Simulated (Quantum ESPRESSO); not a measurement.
# C (Diamond) under uniaxial strain along [110]

How do the gap, the valleys and the masses of C (Diamond) change under stress along [110]? The cell was relaxed beforehand at this level; its volume lies 1.1 % under that of the starting entry.

Main program and level: Quantum ESPRESSO 7.5; DFT PBEsol, scalar-relativistic, plane waves, GBRV ultrasoft pseudopotentials.

### 1. The structure

Symmetry: Fd-3m, No. 227, cubic system. Conventional cell: a = 3.554 Å, b = 3.554 Å, c = 3.554 Å, α = 90.00°, β = 90.00°, γ = 90.00°. Nearest to C lie 4 C at 1.54 Å.

### 2. Ground state

The ground state of the cell from which the strained cells are made.

Contents of scf.in:

```
 &control
    calculation='scf',
    prefix='x',
    outdir='./tmp',
    pseudo_dir='./pseudo',
    tprnfor=.true.,
    tstress=.true.,
 /
 &system
    ibrav=0,
    nat=2,
    ntyp=1,
    ecutwfc=45.0,
    ecutrho=270.0,
    occupations='fixed',
    nbnd=6,
 /
 &electrons
    conv_thr=1.0d-12,
    mixing_beta=0.7,
    electron_maxstep=100,
 /
ATOMIC_SPECIES
 C      12.0110  C.upf
CELL_PARAMETERS angstrom
     0.000000000    1.777049355    1.777049355
     1.777049355    0.000000000    1.777049355
     1.777049355    1.777049355    0.000000000
ATOMIC_POSITIONS crystal
 C      0.500000000   0.500000000   0.500000000
 C      0.750000000   0.750000000   0.750000000
K_POINTS automatic
 8 8 8 0 0 0
```

Command:

```sh
$ OMP_NUM_THREADS=1 mpirun -n 3 pw.x -nk 3 -in scf.in > scf.out
```

Log:

```text
Program PWSCF v.7.5

     This program is part of the open-source Quantum ESPRESSO suite
     for quantum simulation of materials; please cite
         "P. Giannozzi et al., J. Phys.:Condens. Matter 21 395502 (2009);
         "P. Giannozzi et al., J. Phys.:Condens. Matter 29 465901 (2017);
         "P. Giannozzi et al., J. Chem. Phys. 152 154105 (2020);
     in publications or presentations arising from this work. More details at

     Message from routine setup:
[...]
Total force =     0.000000     Total SCF correction =     0.000000

     Computing stress (Cartesian axis) and pressure

          total   stress  (Ry/bohr**3)                   (kbar)     P=        0.31
[...]
-0.00000000   0.00000208  -0.00000000           -0.00        0.31       -0.00
  -0.00000000  -0.00000000   0.00000208           -0.00       -0.00        0.31

     Writing all to output data dir ./tmp/x.save/ :
     XML data file, charge density, pseudopotentials, collected wavefunctions

   JOB DONE.
[key lines of the parts left out:]
!    total energy              =     -22.94753184 Ry
convergence has been achieved in   8 iterations
```

It took 2.4 s on 3 MPI ranks of Intel Xeon at 2.80GHz (Skylake/Cascade Lake), shared host; peak memory 0.08 GiB; 6.3 s of CPU time.

A gap read on the k-mesh alone can miss the band edges.

Numbers from this step:

- free energy: -312.2171 eV
- energy per atom: -156.1085 eV
- volume per atom: 5.612 Å³
- pressure: 0.031 GPa
- gap on the ground-state mesh: 4.037 eV

At this level the gap is 4.04 eV on the k-mesh of the self-consistent run, which can miss the band edges.

### 3. Cell, strain +0 %

The unstrained member of the series.

scf.in: that of step 2 with these lines changed.

```diff
@@ -14,7 +14,8 @@
     ecutrho=270.0,
-    occupations='fixed',
-    nbnd=6,
+    occupations='smearing',
+    smearing='gaussian',
+    degauss=0.001,
  /
  &electrons
-    conv_thr=1.0d-12,
+    conv_thr=1.0d-10,
     mixing_beta=0.7,
@@ -25,4 +26,4 @@
 CELL_PARAMETERS angstrom
-     0.000000000    1.777049355    1.777049355
-     1.777049355    0.000000000    1.777049355
+    -0.000020860    1.777070215    1.777094727
+     1.777070215   -0.000020860    1.777094727
      1.777049355    1.777049355    0.000000000
```

Log:

```text
[banner, memory and clock lines left out]
Program PWSCF v.7.5

     Message from routine setup:
     using ibrav=0 with symmetry is DISCOURAGED, use correct ibrav instead

     G-vector sticks info

     bravais-lattice index     =            0
     lattice parameter (alat)  =       4.7492  a.u.
     unit-cell volume          =      75.7437 (a.u.)^3
     number of atoms/cell      =            2
     number of atomic types    =            1
[...]
Total force =     0.000005     Total SCF correction =     0.000000

     Computing stress (Cartesian axis) and pressure

          total   stress  (Ry/bohr**3)                   (kbar)     P=        0.09
   0.00000088   0.00000093  -0.00000000            0.13        0.14       -0.00
   0.00000093   0.00000088   0.00000000            0.14        0.13        0.00
  -0.00000000  -0.00000000   0.00000001           -0.00       -0.00        0.00

     XML data file, charge density, pseudopotentials, collected wavefunctions
[key lines of the parts left out:]
!    total energy              =     -22.94753184 Ry
the Fermi energy is    16.0223 ev
convergence has been achieved in   7 iterations
```

Wall time 3.6 s (3 MPI ranks); peak memory 0.08 GiB.

The pressure is 0.01 GPa.

The run ends at a pressure of 0.01 GPa.

### 4. Band edges, strain +0 %

Central differences along 13 directions give the curvature at each extremum. Two step lengths are used, which the caption names.

Contents of bands.in:

```
 &control
  verbosity = 'high'
    calculation='bands',
    prefix='x',
    outdir='./tmp',
    pseudo_dir='./pseudo',
 /
 &system
  nbnd = 12
    ibrav=0,
    nat=2,
    ntyp=1,
    ecutwfc=45.0,
    ecutrho=270.0,
    occupations='smearing',
    smearing='gaussian',
    degauss=0.001,
 /
 &electrons
  diago_full_acc = .true.
  diago_thr_init = 1.0d-9
    conv_thr=1.0d-10,
    mixing_beta=0.7,
    electron_maxstep=100,
 /
ATOMIC_SPECIES
 C      12.0110  C.upf
CELL_PARAMETERS angstrom
    -0.000020860    1.777070215    1.777094727
     1.777070215   -0.000020860    1.777094727
     1.777049355    1.777049355    0.000000000
ATOMIC_POSITIONS crystal
 C      0.500000000   0.500000000   0.500000000
 C      0.750000000   0.750000000   0.750000000
K_POINTS crystal
 212
   0.000000000  0.367315153  0.367315153 1
  -0.000000133  0.378628333  0.378628201 1
   0.011313180  0.367315020  0.378628201 1
   0.011313336  0.378628489  0.367315153 1
   0.007999533  0.375314686  0.383314218 1
  -0.007999720  0.375314873  0.367315153 1
   0.007999643  0.383314516  0.375314686 1
  -0.007999831  0.367315043  0.375314686 1
      [... 204 more points cut here ...]
```

Command:

```sh
$ OMP_NUM_THREADS=1 mpirun -n 3 pw.x -nk 3 -in bands.in > bands.out
```

Log:

```text
[banner, memory and clock lines left out]
Program PWSCF v.7.5

     Atomic positions and unit cell read from directory:
     ./tmp/x.save/

     Message from routine setup:
     using ibrav=0 with symmetry is DISCOURAGED, use correct ibrav instead

     G-vector sticks info

     bravais-lattice index     =            0
     lattice parameter (alat)  =       4.7492  a.u.
     unit-cell volume          =      75.7437 (a.u.)^3
     number of atoms/cell      =            2
     number of atomic types    =            1
     number of electrons       =         8.00
[...]
35.5859  36.9459  46.8961  47.5558

          k = 0.5195 0.0160-0.0000 (   387 PWs)   bands (ev):

    -3.2212   5.1702   7.7440   7.7542  17.5777  20.3027  28.5383  28.5593
    35.4424  36.8739  46.3816  47.7514

          k = 0.5195 0.0000 0.0160 (   387 PWs)   bands (ev):

    -3.2212   5.1702   7.7440   7.7541  17.5777  20.3027  28.5380  28.5597
    35.4424  36.8739  46.3817  47.7512

     [... levels at further points cut ...]
          k = 0.0527 0.0158-0.0185 (   377 PWs)   bands (ev):

    -8.0675  13.1588  13.2971  13.4342  19.0939  19.3616  19.3914  27.1923
    32.7378  38.2808  39.6667  40.8820

     XML data file, pseudopotentials, collected wavefunctions
```

Wall time 6.6 s (3 MPI ranks); peak memory 0.09 GiB; 19 s of CPU time.

Principal masses from central differences at 0.008 and 0.03 1/Å; none where several bands meet, where no mass tensor could be fitted or where the gap at the point is too small for a parabola; 0.04 and 0.08 1/Å away from Γ, extrapolated to zero step, since the plane-wave count jumps with k; further search points (duplicates, points on the flank of a listed extremum, points without a mass tensor) are left out. Band extrema:

| band | point | k1 | k2 | k3 | valleys in the zone | degeneracy | E - E_VBM (eV) | direct gap there (eV) | m1 (m_e) | m2 (m_e) | m3 (m_e) | DOS mass of one valley (m_e) | conductivity mass (m_e) | non-parabolicity (1/eV) |
| --- | --- | --- | --- | --- | --- | --- | --- | --- | --- | --- | --- | --- | --- | --- |
| conduction | (0,0.37,0.37) | 0 | 0.3673 | 0.3673 | 6 | 1 | 4.035 | 9.799 | 0.286 | 0.286 | 1.62 | 0.51 | 0.394 | - |
| valence | Γ | 0 | 0 | 0 | 1 | 3 | 0 | 5.567 | - | - | - | - | - | - |

The gap is 4.035 eV.

### 5. Cell, strain -0.5 %

The strain along the axis is imposed. The two axes across it are adjusted in a few runs until their stresses vanish, with the ions relaxed where symmetry leaves them free; the last run is shown.

Contents of relax.in:

```
 &control
    calculation='relax',
    prefix='x',
    outdir='./tmp',
    pseudo_dir='./pseudo',
    tprnfor=.true.,
    tstress=.true.,
    forc_conv_thr=1.5d-04,
    etot_conv_thr=1.0d-06,
    nstep=40,
 /
 &system
    ibrav=0,
    nat=2,
    ntyp=1,
    ecutwfc=45.0,
    ecutrho=270.0,
    occupations='smearing',
    smearing='gaussian',
    degauss=0.001,
 /
 &electrons
    conv_thr=1.0d-10,
    mixing_beta=0.7,
    electron_maxstep=100,
 /
 &ions
 /
ATOMIC_SPECIES
 C      12.0110  C.upf
CELL_PARAMETERS angstrom
    -0.004505277    1.772669386    1.778239890
     1.772669386   -0.004505277    1.778239890
     1.768164108    1.768164108    0.000000000
ATOMIC_POSITIONS crystal
 C      0.500000000   0.500000000   0.500000000
 C      0.750000000   0.750000000   0.750000000
K_POINTS automatic
 8 8 8 0 0 0
```

Command:

```sh
$ OMP_NUM_THREADS=1 mpirun -n 3 pw.x -nk 3 -in relax.in > relax.out
```

Log:

```text
[banner, memory and clock lines left out]
Program PWSCF v.7.5

     Message from routine setup:
     using ibrav=0 with symmetry is DISCOURAGED, use correct ibrav instead

     G-vector sticks info

     bravais-lattice index     =            0
     lattice parameter (alat)  =       4.7449  a.u.
     unit-cell volume          =      75.4171 (a.u.)^3
     number of atoms/cell      =            2
     number of atomic types    =            1
[...]
bfgs converged in   3 scf cycles and   2 bfgs steps
     (criteria: energy <  1.0E-06 Ry, force <  1.5E-04 Ry/Bohr)

     End of BFGS Geometry Optimization

     Final energy             =     -22.9474480309 Ry

     File ./tmp/x.bfgs deleted, as requested
Begin final coordinates

ATOMIC_POSITIONS (crystal)
C                0.4999196811        0.4999196811        0.5000803189
C                0.7500803189        0.7500803189        0.7499196811
End final coordinates

     XML data file, charge density, pseudopotentials, collected wavefunctions
[key lines of the parts left out:]
!    total energy              =     -22.94744803 Ry
the Fermi energy is    16.1222 ev
convergence has been achieved in   4 iterations
```

It took 6 s on 3 MPI ranks; peak memory 0.21 GiB.

Hardly anything moved in the relaxation; the energy changed by under 0.2 meV an atom.

With a free strain of +0.01 % and +0.07 %, built into this cell, the stress on the free axes is gone.

### 6. Band edges, strain -0.5 %

Contents of bands.in:

```
 &control
  verbosity = 'high'
    calculation='bands',
    prefix='x',
    outdir='./tmp',
    pseudo_dir='./pseudo',
 /
 &system
  nbnd = 12
    ibrav=0,
    nat=2,
    ntyp=1,
    ecutwfc=45.0,
    ecutrho=270.0,
    occupations='smearing',
    smearing='gaussian',
    degauss=0.001,
 /
 &electrons
  diago_full_acc = .true.
  diago_thr_init = 1.0d-9
    conv_thr=1.0d-10,
    mixing_beta=0.7,
    electron_maxstep=100,
 /
 ATOMIC_SPECIES
 C      12.0110  C.upf
CELL_PARAMETERS angstrom
    -0.004505277    1.772669386    1.778239890
     1.772669386   -0.004505277    1.778239890
     1.768164108    1.768164108    0.000000000
ATOMIC_POSITIONS crystal
 C      0.499919681   0.499919681   0.500080319
 C      0.750080319   0.750080319   0.749919681
K_POINTS crystal
 318
   0.000543846  0.367165681  0.367709527 1
   0.000515165  0.378450845  0.378966009 1
   0.011829010  0.367136999  0.378966009 1
   0.011864473  0.378486308  0.367709527 1
   0.008503381  0.375125216  0.383628597 1
  -0.007456251  0.375165778  0.367709527 1
   0.008528457  0.383150389  0.375669062 1
  -0.007481327  0.367140605  0.375669062 1
      [... 310 more points cut here ...]
```

Command:

```sh
$ OMP_NUM_THREADS=1 mpirun -n 3 pw.x -nk 3 -in bands.in > bands.out
```

Log:

```text
[banner, memory and clock lines left out]
Program PWSCF v.7.5

     Atomic positions and unit cell read from directory:
     ./tmp/x.save/

     Message from routine setup:
     using ibrav=0 with symmetry is DISCOURAGED, use correct ibrav instead

     G-vector sticks info

     bravais-lattice index     =            0
     lattice parameter (alat)  =       4.7449  a.u.
     unit-cell volume          =      75.4171 (a.u.)^3
     number of atoms/cell      =            2
     number of atomic types    =            1
     number of electrons       =         8.00
[...]
35.7698  37.1132  47.0020  47.6874

          k = 0.5201 0.0181-0.0000 (   387 PWs)   bands (ev):

    -3.1785   5.2550   7.7824   7.8029  17.6413  20.3794  28.6484  28.7002
    35.6345  37.0423  46.4585  47.9294

          k = 0.5201 0.0021 0.0160 (   387 PWs)   bands (ev):

    -3.1800   5.2586   7.7888   7.7932  17.6414  20.3798  28.6260  28.7352
    35.6276  37.0399  46.4935  47.8788

     [... levels at further points cut ...]
          k = 0.0176-0.0193-0.0185 (   369 PWs)   bands (ev):

    -8.0911  13.4467  13.5486  13.5926  19.1687  19.2720  19.2848  27.3415
    32.7955  39.5780  39.7564  40.9118

     XML data file, pseudopotentials, collected wavefunctions
```

The job ended after 7.9 s (3 MPI ranks; peak memory 0.21 GiB; 23 s of CPU time).

Principal masses from central differences at 0.008 and 0.03 1/Å; none where several bands meet, where no mass tensor could be fitted or where the gap at the point is too small for a parabola; 0.04 and 0.08 1/Å away from Γ, extrapolated to zero step, since the plane-wave count jumps with k; further search points (duplicates, points on the flank of a listed extremum, points without a mass tensor) are left out; none for the valence maximum, since another band lies close below it and the curvature changes within a few kT or between the two step lengths. Band extrema:

| band | point | k1 | k2 | k3 | valleys in the zone | degeneracy | E - E_VBM (eV) | direct gap there (eV) | m1 (m_e) | m2 (m_e) | m3 (m_e) | DOS mass of one valley (m_e) | conductivity mass (m_e) | non-parabolicity (1/eV) |
| --- | --- | --- | --- | --- | --- | --- | --- | --- | --- | --- | --- | --- | --- | --- |
| conduction | (0,0.37,0.37) | 5.00e-4 | 0.3672 | 0.3677 | 4 | 1 | 3.993 | 9.817 | 0.285 | 0.286 | 1.62 | 0.51 | 0.394 | - |
| conduction | (0.37,0.37,0) | 0.367 | 0.367 | 0 | 2 | 1 | 4.064 | 9.794 | 0.273 | 0.301 | 1.65 | 0.513 | 0.395 | - |
| valence | Γ | 0 | 0 | 0 | 1 | 1 | 0 | 5.469 | - | - | - | - | - | - |

The gap is 3.993 eV, -42 meV against the first member of the series.

### 7. Cell, strain +0.5 %

relax.in: that of step 5 with these lines changed.

```diff
@@ -31,5 +31,5 @@
 CELL_PARAMETERS angstrom
-    -0.004505277    1.772669386    1.778239890
-     1.772669386   -0.004505277    1.778239890
-     1.768164108    1.768164108    0.000000000
+     0.004462187    1.781472415    1.775950472
+     1.781472415    0.004462187    1.775950472
+     1.785934602    1.785934602    0.000000000
 ATOMIC_POSITIONS crystal
```

Command:

```sh
$ OMP_NUM_THREADS=1 mpirun -n 3 pw.x -nk 3 -in relax.in > relax.out
```

Log:

```text
[banner, memory and clock lines left out]
Program PWSCF v.7.5

     Message from routine setup:
     using ibrav=0 with symmetry is DISCOURAGED, use correct ibrav instead

     G-vector sticks info

     bravais-lattice index     =            0
     lattice parameter (alat)  =       4.7536  a.u.
     unit-cell volume          =      76.0699 (a.u.)^3
     number of atoms/cell      =            2
     number of atomic types    =            1
[...]
bfgs converged in   3 scf cycles and   2 bfgs steps
     (criteria: energy <  1.0E-06 Ry, force <  1.5E-04 Ry/Bohr)

     End of BFGS Geometry Optimization

     Final energy             =     -22.9474667208 Ry

     File ./tmp/x.bfgs deleted, as requested
Begin final coordinates

ATOMIC_POSITIONS (crystal)
C                0.5000728877        0.5000728877        0.4999271123
C                0.7499271123        0.7499271123        0.7500728877
End final coordinates

     XML data file, charge density, pseudopotentials, collected wavefunctions
[key lines of the parts left out:]
!    total energy              =     -22.94746672 Ry
the Fermi energy is    15.9372 ev
convergence has been achieved in   4 iterations
```

Elapsed: 6.3 s, on 3 MPI ranks; peak memory 0.21 GiB; 18 s of CPU time.

No atom moved by 0.005 Å in the relaxation.

With a free strain of -0.00 % and -0.06 %, built into this cell, the stress on the free axes is gone.

### 8. Band edges, strain +0.5 %

Contents of bands.in:

```
 &control
  verbosity = 'high'
    calculation='bands',
    prefix='x',
    outdir='./tmp',
    pseudo_dir='./pseudo',
 /
 &system
  nbnd = 12
    ibrav=0,
    nat=2,
    ntyp=1,
    ecutwfc=45.0,
    ecutrho=270.0,
    occupations='smearing',
    smearing='gaussian',
    degauss=0.001,
 /
 &electrons
  diago_full_acc = .true.
  diago_thr_init = 1.0d-9
    conv_thr=1.0d-10,
    mixing_beta=0.7,
    electron_maxstep=100,
 /
 ATOMIC_SPECIES
 C      12.0110  C.upf
CELL_PARAMETERS angstrom
     0.004462187    1.781472415    1.775950472
     1.781472415    0.004462187    1.775950472
     1.785934602    1.785934602    0.000000000
ATOMIC_POSITIONS crystal
 C      0.500072888   0.500072888   0.499927112
 C      0.749927112   0.749927112   0.750072888
K_POINTS crystal
 318
  -0.000541664  0.366402473  0.365860810 1
  -0.000513256  0.377743679  0.377230423 1
   0.010799542  0.366430880  0.377230423 1
   0.010764388  0.377708525  0.365860810 1
   0.007497867  0.374442004  0.381939870 1
  -0.008541020  0.374401830  0.365860810 1
   0.007473009  0.382416503  0.373900340 1
  -0.008516163  0.366427331  0.373900340 1
      [... 310 more points cut here ...]
```

Command:

```sh
$ OMP_NUM_THREADS=1 mpirun -n 3 pw.x -nk 3 -in bands.in > bands.out
```

Log:

```text
[banner, memory and clock lines left out]
Program PWSCF v.7.5

     Atomic positions and unit cell read from directory:
     ./tmp/x.save/

     Message from routine setup:
     using ibrav=0 with symmetry is DISCOURAGED, use correct ibrav instead

     G-vector sticks info

     bravais-lattice index     =            0
     lattice parameter (alat)  =       4.7536  a.u.
     unit-cell volume          =      76.0699 (a.u.)^3
     number of atoms/cell      =            2
     number of atomic types    =            1
     number of electrons       =         8.00
[...]
35.3923  36.7765  46.7390  47.4035

          k = 0.5174 0.0140-0.0000 (   387 PWs)   bands (ev):

    -3.2906   5.1221   7.7164   7.7168  17.5150  20.2509  28.3480  28.4415
    35.2399  36.7021  46.2692  47.5922

          k = 0.5174-0.0021 0.0160 (   387 PWs)   bands (ev):

    -3.2892   5.1186   7.7092   7.7271  17.5149  20.2506  28.3556  28.4213
    35.2471  36.7045  46.2320  47.6306

     [... levels at further points cut ...]
          k = 0.0173-0.0197-0.0185 (   385 PWs)   bands (ev):

    -8.1312  13.3082  13.3829  13.4293  18.9889  19.0302  19.1588  26.9887
    32.5273  39.3113  39.4915  40.7155

     XML data file, pseudopotentials, collected wavefunctions
```

The job ended after 7.8 s (3 MPI ranks; peak memory 0.21 GiB; 22 s of CPU time).

Principal masses from central differences at 0.008 and 0.03 1/Å; none where several bands meet, where no mass tensor could be fitted or where the gap at the point is too small for a parabola; 0.04 and 0.08 1/Å away from Γ, extrapolated to zero step, since the plane-wave count jumps with k; further search points (duplicates, points on the flank of a listed extremum, points without a mass tensor) are left out; none for the valence maximum, since another band lies close below it and the curvature changes within a few kT or between the two step lengths. Band extrema:

```csv
band,point,k1,k2,k3,valleys in the zone,degeneracy,E - E_VBM (eV),direct gap there (eV),m1 (m_e),m2 (m_e),m3 (m_e),DOS mass of one valley (m_e),conductivity mass (m_e),non-parabolicity (1/eV)
conduction,"(0,0.37,0.37)",-5.00e-4,0.3664,0.3659,4,1,4.019,9.763,0.286,0.286,1.63,0.51,0.394,-
conduction,"(0.37,0.37,0)",0.3677,0.3677,0,2,1,3.942,9.694,0.273,0.3,1.62,0.51,0.394,-
valence,Γ,0,0,0,1,1,0,5.468,-,-,-,-,-,-
```

The gap is 3.942 eV, -93 meV against the first member of the series.

(Continued in part 2 of 3.)

[Launcher and loader lines and one remark on files are left out of these logs.]

[Logs are printed without paths, hosts, clocks, repeated set-up lines and the standing remarks that a program may print on its own settings, such as how far it seeks lower states.]

[Hosts, paths, dates, database ids (printed as entryN), source tags and the programs' standing remarks are cut or masked in the printed files.]
